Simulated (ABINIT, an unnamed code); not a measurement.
# How the form of the self-energy moves the gap of AlAs (F-43m), part 2 of 2

Aim: compare treatments of exchange, screening and correlation for the gap of AlAs (F-43m).

ABINIT 10.8.3.22 (patched build); LDA and many-body steps on it, plane waves. Known limits of the many-body steps: not at the basis limit; exchange with frozen shells missing; no spin-orbit coupling; coarse k mesh.

So far. Step 5 (G0W0, Hybertsen-Louie plasmon pole): Against G0W0 in ABINIT (4×4×4 mesh, 39 bands, screening to 114.3 eV, Godby-Needs plasmon pole), the gap moves by −0.066 eV. Step 6 (G0W0, von der Linden-Horsch plasmon pole): Against G0W0 in ABINIT (4×4×4 mesh, 39 bands, screening to 114.3 eV, Godby-Needs plasmon pole), the gap moves by −0.053 eV.

## Step 7: One-shot COHSEX

This step: one-shot COHSEX on LDA, plane waves, norm-conserving pseudopotentials.

Input file run.abi:

```
acell 3*1.0 Angstrom
rprim 
  -0.000000000000 2.830400000000 2.830400000000
  2.830400000000 0.000000000000 2.830400000000
  2.830400000000 2.830400000000 0.000000000000
ntypat 2
znucl 13 33
natom 2
typat 1 2
xred 
  0.000000000000 0.000000000000 0.000000000000
  0.250000000000 0.250000000000 0.250000000000
pp_dirpath "pseudos"
pseudos "Al.upf, As.upf"
ecut 34
ngkpt 4 4 4
nshiftk 1
shiftk 0 0 0
kptopt 1
chksymbreak 0
istwfk *1
occopt 1
irdwfk 1
optdriver 4
nband 39
gwcalctyp 7
ecutsigx 34
symsigma 1
nkptgw 2
kptgw 
  0.0000000000 0.0000000000 0.0000000000
  0.5000000000 0.5000000000 0.0000000000
bdgw 
  7 13
  8 11
ecuteps 4.2
irdscr 1
indata_prefix "in"
outdata_prefix "out"
tmpdata_prefix "tmp"
```

Started as:

```console
$ abinit run.abi > log
```

Numbers of over 12 decimals in the logs are rounded to 6 here.

The log of the run:

```text
.Version 10.8.3.22 of ABINIT. v10.8.2 released Aug 2026.

 Symmetries : space group F-4 3 m (#216); Bravais cF (face-center cubic)
[... echo of the input left out ...]
== DATASET  1 ==================================================================
-   mpi_nproc: 1, omp_nthreads: -1 (-1 if OMP is not activated)

--- !DatasetInfo
iteration_state: {dtset: 1, }
dimensions: {natom: 2, nkpt: 8, mband: 39, nsppol: 1, nspinor: 1, nspden: 1, mpw: 2914, }
cutoff_energies: {ecut:  34.0, pawecutdg:  -1.0, }
[...]
Band     E0 <VxcDFT>   SigX SigC(E0)      Z dSigC/dE  Sig(E)    E-E0       E
[...]
10   5.060  -8.534  -4.576  -4.950   1.000   0.000  -9.526  -0.992   4.067
       11   5.922  -9.156  -5.076  -5.043   1.000   0.000 -10.118  -0.962   4.960

== END DATASET(S) ==============================================================
================================================================================

 -outvars: echo values of variables after computation  --------
           etotal      0.0000000000E+00
            nband          39
             nkpt           8
          spgroup         216
 [... the other variables as echoed above ...]

 Calculation completed.
```

This step gave:

| Quantity | Value |
| --- | --- |
| quasiparticle gap on the points computed | 2.785 eV |
| starting gap on the mesh | 1.351 eV |
| k of the valence top | 0, 0, 0 |
| k of the conduction bottom | 0.5, 0.5, 0 |
| least direct quasiparticle gap on the computed points | 3.262 eV |

Against G0W0 in ABINIT (4×4×4 mesh, 39 bands, screening to 114.3 eV, Godby-Needs plasmon pole), the gap moves by +0.580 eV.

## Step 8: One-shot Hartree-Fock

This step: one-shot Hartree-Fock on LDA, plane waves, norm-conserving pseudopotentials.

Changes to run.abi since step 7:

```diff
@@ -24,4 +24,4 @@
 optdriver 4
-nband 39
-gwcalctyp 7
+nband 13
+gwcalctyp 5
 ecutsigx 34
@@ -35,4 +35,3 @@
   8 11
-ecuteps 4.2
-irdscr 1
+ixc_sigma 40
 indata_prefix "in"
```

Started as:

```console
$ abinit run.abi > log
```

The log of the run:

```text
.Version 10.8.3.22 of ABINIT. v10.8.2 released Aug 2026.

 Symmetries : space group F-4 3 m (#216); Bravais cF (face-center cubic)
[... echo of the input left out ...]
== DATASET  1 ==================================================================
-   mpi_nproc: 1, omp_nthreads: -1 (-1 if OMP is not activated)

--- !DatasetInfo
iteration_state: {dtset: 1, }
dimensions: {natom: 2, nkpt: 8, mband: 13, nsppol: 1, nspinor: 1, nspden: 1, mpw: 2914, }
cutoff_energies: {ecut:  34.0, pawecutdg:  -1.0, }
[...]
Band     E0 <VxcDFT>   SigX SigC(E0)      Z dSigC/dE  Sig(E)    E-E0       E
[...]
10   5.060  -8.534  -4.576   0.000   1.000   0.000  -4.576   3.958   9.017
       11   5.922  -9.156  -5.076   0.000   1.000   0.000  -5.076   4.080  10.002

== END DATASET(S) ==============================================================
================================================================================

 -outvars: echo values of variables after computation  --------
           etotal      0.0000000000E+00
            nband          13
             nkpt           8
          spgroup         216
 [... the other variables as echoed above ...]

 Calculation completed.
```

This step gave:

* quasiparticle gap on the points computed: 7.855 eV
* starting gap on the mesh: 1.351 eV
* k of the valence top: 0, 0, 0
* k of the conduction bottom: 0.5, 0.5, 0
* least direct quasiparticle gap on the computed points: 8.568 eV

Against G0W0 in ABINIT (4×4×4 mesh, 39 bands, screening to 114.3 eV, Godby-Needs plasmon pole), the gap moves by +5.650 eV.

## Step 9: Screening, 4×4×4 mesh, 39 bands, screening to 114.3 eV

This step: RPA screening on LDA, plane waves, norm-conserving pseudopotentials.

Changes to run.abi since step 8:

```diff
@@ -23,15 +23,14 @@
 irdwfk 1
-optdriver 4
-nband 13
-gwcalctyp 5
-ecutsigx 34
-symsigma 1
-nkptgw 2
-kptgw 
-  0.0000000000 0.0000000000 0.0000000000
-  0.5000000000 0.5000000000 0.0000000000
-bdgw 
-  7 13
-  8 11
-ixc_sigma 40
+optdriver 3
+nband 39
+ecuteps 4.2
+inclvkb 2
+awtr 1
+symchi 1
+gwcalctyp 2
+nfreqre 16
+freqremax 40 eV
+nfreqim 8
+spmeth 1
+nomegasf 120
 indata_prefix "in"
```

Started as:

```console
$ abinit run.abi > log
```

The log of the run:

```text
.Version 10.8.3.22 of ABINIT. v10.8.2 released Aug 2026.

 Symmetries : space group F-4 3 m (#216); Bravais cF (face-center cubic)
[... echo of the input left out ...]
== DATASET  1 ==================================================================
-   mpi_nproc: 1, omp_nthreads: -1 (-1 if OMP is not activated)

--- !DatasetInfo
iteration_state: {dtset: 1, }
dimensions: {natom: 2, nkpt: 8, mband: 39, nsppol: 1, nspinor: 1, nspden: 1, mpw: 2914, }
cutoff_energies: {ecut:  34.0, pawecutdg:  -1.0, }
electrons: {nelect:   1.80000000E+01, charge:   0.00000000E+00, occopt:   1.00000000E+00, tsmear:   1.00000000E-02, }

 SCREENING: Calculation of the susceptibility and dielectric matrices

 Based on a program developped by R.W. Godby, V. Olevano, G. Onida, and L. Reining.
 Incorporated in ABINIT by V. Olevano, G.-M. Rignanese, and M. Torrent.
.Using double precision arithmetic ; gwpc =  8

[... cell and pseudopotentials left out ...]
--------------------------------------------------------------------------------

 ==== K-mesh for the wavefunctions ====
 Number of points in the irreducible wedge :     8
[... list of points left out ...]
 Together with 24 symmetry operations and time-reversal symmetry
 yields    64 points in the full Brillouin Zone.

 ==== Q-mesh for the screening function ====
 Number of points in the irreducible wedge :     8
[... list of points left out ...]
 Together with 24 symmetry operations and time-reversal symmetry
 yields    64 points in the full Brillouin Zone.

 setmesh: FFT mesh size selected  =    27x   27x   27
          total number of points  =        19683

 vcoul_init : cutoff-mode = AUXILIARY_FUNCTION
 q-points for optical limit:   1
     1)      0.000010    0.000020    0.000030

- screening: taking advantage of time-reversal symmetry
- Maximum band index for partially occupied states nbvw = 9
- Remaining bands to be divided among processors   nbcw = 30
- Number of bands treated by each node ~30

 Number of electrons calculated from density =   18.0000; Expected =   18.0000
 average of density, n =  0.058817
 r_s =    1.5952
 omega_plasma =   23.3941 [eV]

 calculating chi0 at frequencies [eV] :
  1    0.000000E+00    0.000000E+00
  2    2.666667E+00    0.000000E+00
  3    5.333333E+00    0.000000E+00
[...]
23    0.000000E+00    5.958077E+01
 24    0.000000E+00    8.389037E+01

--------------------------------------------------------------------------------
  q-point number  1        q = ( 0.000000, 0.000000, 0.000000) [r.l.u.]
--------------------------------------------------------------------------------
[... chi0 elements left out ...]
  [... further frequencies ...]

 No. of calculated frequencies >  15, stop printing
 For q-point:  0.000010 0.000020 0.000030
  dielectric constant =  15.8059
  dielectric constant without local fields =  17.7466

  Average fulfillment of the sum rule on Im[epsilon] for q-point    1 :     37.81  [%]
[... wings left out ...]
  q-point number  2        q = ( 0.250000, 0.000000, 0.000000) [r.l.u.]
--------------------------------------------------------------------------------
[... chi0 elements left out ...]
  [... further frequencies ...]

 No. of calculated frequencies >  15, stop printing
  Average fulfillment of the sum rule on Im[epsilon] for q-point    2 :     48.57  [%]

 [... 6 further q-points ...]
```

Numbers from this step:

```
ε∞ with local fields, on this mesh, along the program's q direction : 15.81
the same without local fields                                       : 17.75
plasma frequency                                                    : 23.39 eV
plane waves in the screening matrix                                 : 137
```

## Step 10: G0W0, contour deformation

This step: G0W0 on LDA, plane waves, norm-conserving pseudopotentials.

Changes to run.abi since step 9:

```diff
@@ -23,14 +23,16 @@
 irdwfk 1
-optdriver 3
+optdriver 4
 nband 39
+gwcalctyp 2
+ecutsigx 34
+symsigma 1
+nkptgw 2
+kptgw 
+  0.0000000000 0.0000000000 0.0000000000
+  0.5000000000 0.5000000000 0.0000000000
+bdgw 
+  7 13
+  8 11
 ecuteps 4.2
-inclvkb 2
-awtr 1
-symchi 1
-gwcalctyp 2
-nfreqre 16
-freqremax 40 eV
-nfreqim 8
-spmeth 1
-nomegasf 120
+irdscr 1
 indata_prefix "in"
```

Started as:

```console
$ abinit run.abi > log
```

The log of the run:

```text
.Version 10.8.3.22 of ABINIT. v10.8.2 released Aug 2026.

 Symmetries : space group F-4 3 m (#216); Bravais cF (face-center cubic)
[... echo of the input left out ...]
== DATASET  1 ==================================================================
-   mpi_nproc: 1, omp_nthreads: -1 (-1 if OMP is not activated)

--- !DatasetInfo
iteration_state: {dtset: 1, }
dimensions: {natom: 2, nkpt: 8, mband: 39, nsppol: 1, nspinor: 1, nspden: 1, mpw: 2914, }
cutoff_energies: {ecut:  34.0, pawecutdg:  -1.0, }
[...]
Band     E0 <VxcDFT>   SigX SigC(E0)      Z dSigC/dE  Sig(E)    E-E0       E
[...]
11   5.922  -9.156  -5.076  -3.406   0.786  -0.272  -8.626   0.530   6.452
       11   0.000   0.000   0.000  -0.000   0.000   0.000  -0.000  -0.000  -0.000

== END DATASET(S) ==============================================================
================================================================================

 -outvars: echo values of variables after computation  --------
           etotal      0.0000000000E+00
            nband          39
             nkpt           8
          spgroup         216
 [... the other variables as echoed above ...]

 Calculation completed.
```

Numbers from this step:

```
G0W0 gap on the points computed              : 2.225 eV
starting gap on the mesh                     : 1.351 eV
k of the valence top                         : 0, 0, 0
k of the conduction bottom                   : 0.5, 0.5, 0
least direct G0W0 gap on the computed points : 2.872 eV
```

Against G0W0 in ABINIT (4×4×4 mesh, 39 bands, screening to 114.3 eV, Godby-Needs plasmon pole), the gap moves by +0.020 eV.

## Step 11: The runs together

```csv
run,mesh,bands,screening cutoff (eV),DFT gap (eV),gap on the mesh (eV),direct (eV),ε∞ used
"G0W0, Godby-Needs plasmon pole",4×4×4,39,114.3,1.351,2.205,2.883,15.63
"G0W0, Hybertsen-Louie plasmon pole",4×4×4,39,114.3,1.351,2.139,2.781,15.63
"G0W0, von der Linden-Horsch plasmon pole",4×4×4,39,114.3,1.351,2.152,2.923,15.63
one-shot COHSEX,4×4×4,39,114.3,1.351,2.785,3.262,15.63
one-shot Hartree-Fock,4×4×4,-,-,1.351,7.855,8.568,-
"G0W0, contour deformation",4×4×4,39,114.3,1.351,2.225,2.872,15.81
```

## Step 12: What came out

| Item | Value |
| --- | --- |
| G0W0, Godby-Needs plasmon pole | 2.205 eV |
| G0W0, Hybertsen-Louie plasmon pole | 2.139 eV |
| G0W0, von der Linden-Horsch plasmon pole | 2.152 eV |
| one-shot COHSEX | 2.785 eV |
| one-shot Hartree-Fock | 7.855 eV |
| G0W0, contour deformation | 2.225 eV |
| known limits | not at the basis limit; exchange with frozen shells missing; no spin-orbit coupling; coarse k mesh |

**Reading.** G0W0, Hybertsen-Louie plasmon pole: −0.066 eV against G0W0, Godby-Needs plasmon pole. G0W0, von der Linden-Horsch plasmon pole: −0.053 eV against G0W0, Godby-Needs plasmon pole. One-shot COHSEX: +0.580 eV against G0W0, Godby-Needs plasmon pole. One-shot Hartree-Fock: +5.650 eV against G0W0, Godby-Needs plasmon pole. G0W0, contour deformation: +0.020 eV against G0W0, Godby-Needs plasmon pole. Bare exchange alone opens the gap to 7.85 eV; against G0W0, correlation takes back 5.65 eV. Static COHSEX lies above G0W0: it lacks the factor Z and overstates the Coulomb hole of the filled states. Against experiment, by G0W0, Godby-Needs plasmon pole: the direct gap of 2.88 eV lies −0.14 eV from the measured 3.018 eV (direct, 300 K, quoted 2023). An exciton line or allowed optical edge lies below the quasiparticle gap by the binding energy; a forbidden edge can push the onset above it. These are gaps on the mesh, at modest bands and cutoff. The calculation has static nuclei and no excitons; a measured gap holds zero-point and thermal motion, which mostly lowers it. Bands and cutoff are finite, so the gap is not at the basis limit. The miss can reach some tenths of an eV and take either sign; the mesh is an error of its own. In the G0W0 runs levels were corrected at 2 k points alone, so a gap called «on the mesh» is the least over those, and an edge elsewhere would be missed. The 4×4×4 mesh is coarse for this cell, which bears on the long-range parts of exchange and screening. The norm-conserving file of at least one element keeps a d shell over frozen s and p shells of the same row. Exchange with those shells is missing from the self-energy, an error of 0.3 to 0.9 eV in cases checked, whose sign depends on which edge lies on those atoms. The many-body steps are scalar-relativistic: spin-orbit coupling is not in them.

[Paths, hosts, dates, memory and timing lines, banners, echoed tables and standing remarks are left out of the program output.]

[Logs are printed without paths, hosts, clocks, repeated set-up lines and the standing remarks that a program may print on its own settings, such as how far it seeks lower states.]

[Runs of the session that timed out or met a known fault of the program may be left out.]

[Hosts, paths, dates, database ids (printed as entryN), source tags and the programs' standing remarks are cut or masked in the printed files.]

[G0W0 gaps are taken among the corrected bands and points alone; a level outside them can change the order at an edge.]

[Where the unnamed code stands beside ABINIT at settings called matched, ABINIT's density can come from a denser mesh and the files from another edition; pairs whose starting gaps differed by over 0.03 eV were left out, so agreement reads better than it is.]
